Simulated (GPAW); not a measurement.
# Bands by layer and vacuum level of the (110) face of fcc Sr (8-atom slab)

Aim: the bands that angle-resolved photoemission would see on the (110) face of fcc Sr (8-atom slab), and the vacuum level.

Method: DFT, PBEsol, PAW datasets of GPAW, plane waves, scalar-relativistic, in GPAW 26.7.0.

**1. The structure**

The cell holds 8 atoms: 8 Sr. Its edges and angles: a = 6.085 Å, b = 4.303 Å, c = 28.059 Å, α = 90.0°, β = 90.0°, γ = 90.0°. It derives from Sr. How the cell was made: stoichiometric; both faces alike. Regions: L1, 1 atom (1 Sr); L2, 1 atom (1 Sr); L3, 1 atom (1 Sr); mid, 2 atoms (2 Sr); rest, 3 atoms (3 Sr). Vacuum lies along c.

Structure file:

```xyz
8
Lattice="6.0847 0.0000 0.0000 0.0000 4.3025 0.0000 0.0000 0.0000 28.0589" Properties=species:S:1:pos:R:3
Sr    6.0847    0.0000   21.5589
Sr    3.0423    2.1513   19.4076
Sr    6.0847    0.0000   17.2563
Sr    3.0423    2.1513   15.1051
Sr    6.0847    0.0000   12.9538
Sr    3.0423    2.1513   10.8025
Sr    6.0847    0.0000    8.6513
Sr    3.0423    2.1513    6.5000
```

**2. Relaxation**

The cut or typed positions aren't at rest, and spectra shift with geometry, so the relaxation comes first. 2 atoms are held to stand for the bulk.

Contents of run.py:

```python
import json
import numpy as np
from ase import Atoms
from ase.parallel import paropen
from gpaw import GPAW, PW, FermiDirac, Mixer, MixerDif, setup_paths
from ase.constraints import FixAtoms
from ase.optimize import BFGS

setup_paths.insert(0, '.')
atoms = Atoms(['Sr', 'Sr', 'Sr', 'Sr', 'Sr', 'Sr', 'Sr', 'Sr'],
              cell=[[6.0847, 0.0, 0.0], [0.0, 4.302533, 0.0], [0.0, 0.0, 28.058864]],
              scaled_positions=[[1.0, 0.0, 0.768344], [0.5, 0.5, 0.691674], [1.0, 0.0, 0.615005], [0.5, 0.5, 0.538335], [1.0, 0.0, 0.461665], [0.5, 0.5, 0.384995], [1.0, 0.0, 0.308326], [0.5, 0.5, 0.231656]],
              pbc=(True, True, True))
params = dict(mode=PW(420),
              xc='PBEsol',
              kpts={'size': (6, 8, 1), 'gamma': True},
              occupations=FermiDirac(0.05),
              nbands=-8,
              maxiter=200,
              txt='gs.txt',
              mixer=Mixer(0.05, 8, 80))
atoms.set_constraint(FixAtoms([3, 4]))
atoms.calc = calc = GPAW(**params)
opt = BFGS(atoms, trajectory='relax.traj', logfile='relax.log')
done = opt.run(fmax=0.03, steps=45)
atoms.get_potential_energy()
ef = calc.get_fermi_level()
nk, ns = len(calc.get_ibz_k_points()), calc.get_number_of_spins()
out = dict(free=atoms.get_potential_energy(force_consistent=True), ef=ef, nel=calc.get_number_of_electrons(), cell=atoms.cell[:], frac=atoms.get_scaled_positions(wrap=False),
           eig=[[calc.get_eigenvalues(k, s) for k in range(nk)] for s in range(ns)], forces=atoms.get_forces(apply_constraint=False), done=bool(done))
out['v'] = calc.get_electrostatic_potential().mean(axis=(0, 1))
with paropen('out.json', 'w') as f:
    json.dump(out, f, default=lambda a: a.tolist())
```

Run with:

```sh
$ gpaw-setup -f PBEsol Sr > setup.log
$ OMP_NUM_THREADS=1 mpirun -n 4 gpaw python run.py > run.log
```

Then come: bands by layer; other settings: mixer = [0.02, 5, 100]. Settings of the main run: cutoff 420 eV, 6×10×1 k-mesh, Fermi-Dirac occupations, smearing width 0.05 eV, gpaw pw, DOS method Gaussian, spectral half width 0.2 eV, supercell matrix ([1, 0, 0], [0, 1, 0], [0, 0, 1]), primitive lattice ([6.0847, 0.0, 0.0], [0.0, 4.302533, 0.0], [0.0, 0.0, 28.058864]) Å, weights of the smooth orbitals' Fourier coefficients, renormalised.

Before running: what should come out for the work function?

The Fermi level of the (110) face of fcc Sr (8-atom slab) lies 2.61 eV below the vacuum. 4 levels of weight over 0.3 between −3.0 and 1.9 eV at the labelled points keep to the outer layers (over 36 % in the top region, under 6 % in the middle), as surface states do (in so thin a slab a quantum-well level with a node in the middle can look the same); of these the nearest to the zero is at 0.50 eV (Y), an empty state that only inverse or two-photon photoemission would see. Small or evenly spaced maxima in the DOS and spectra can be ripples of the k-mesh or the slab's few quantum-well levels.

```
work function : 2.61 eV
```

Run times and hardware (GPAW, PBEsol, Sr, 8 atoms, cutoff 420 eV), all on 4 MPI ranks of Arm Neoverse V1, shared host:

| run | k-mesh | wall time |
| --- | --- | --- |
| relaxation | 6×8×1 | 13 min |
| SCF and bands | 6×10×1 | 21 min |
| SCF (altered settings) | 6×10×1 | 5.5 min |

[Logs are printed without paths, hosts, clocks, repeated set-up lines and the standing remarks that a program may print on its own settings, such as how far it seeks lower states.]

[Hosts, paths, dates, database ids (printed as entryN), source tags and the programs' standing remarks are cut or masked in the printed files.]

[Maps of the electrostatic potential energy from the unnamed code leave out the sawtooth potential of an applied field or a dipole correction, so their vacuum need not be flat; work functions include it.]
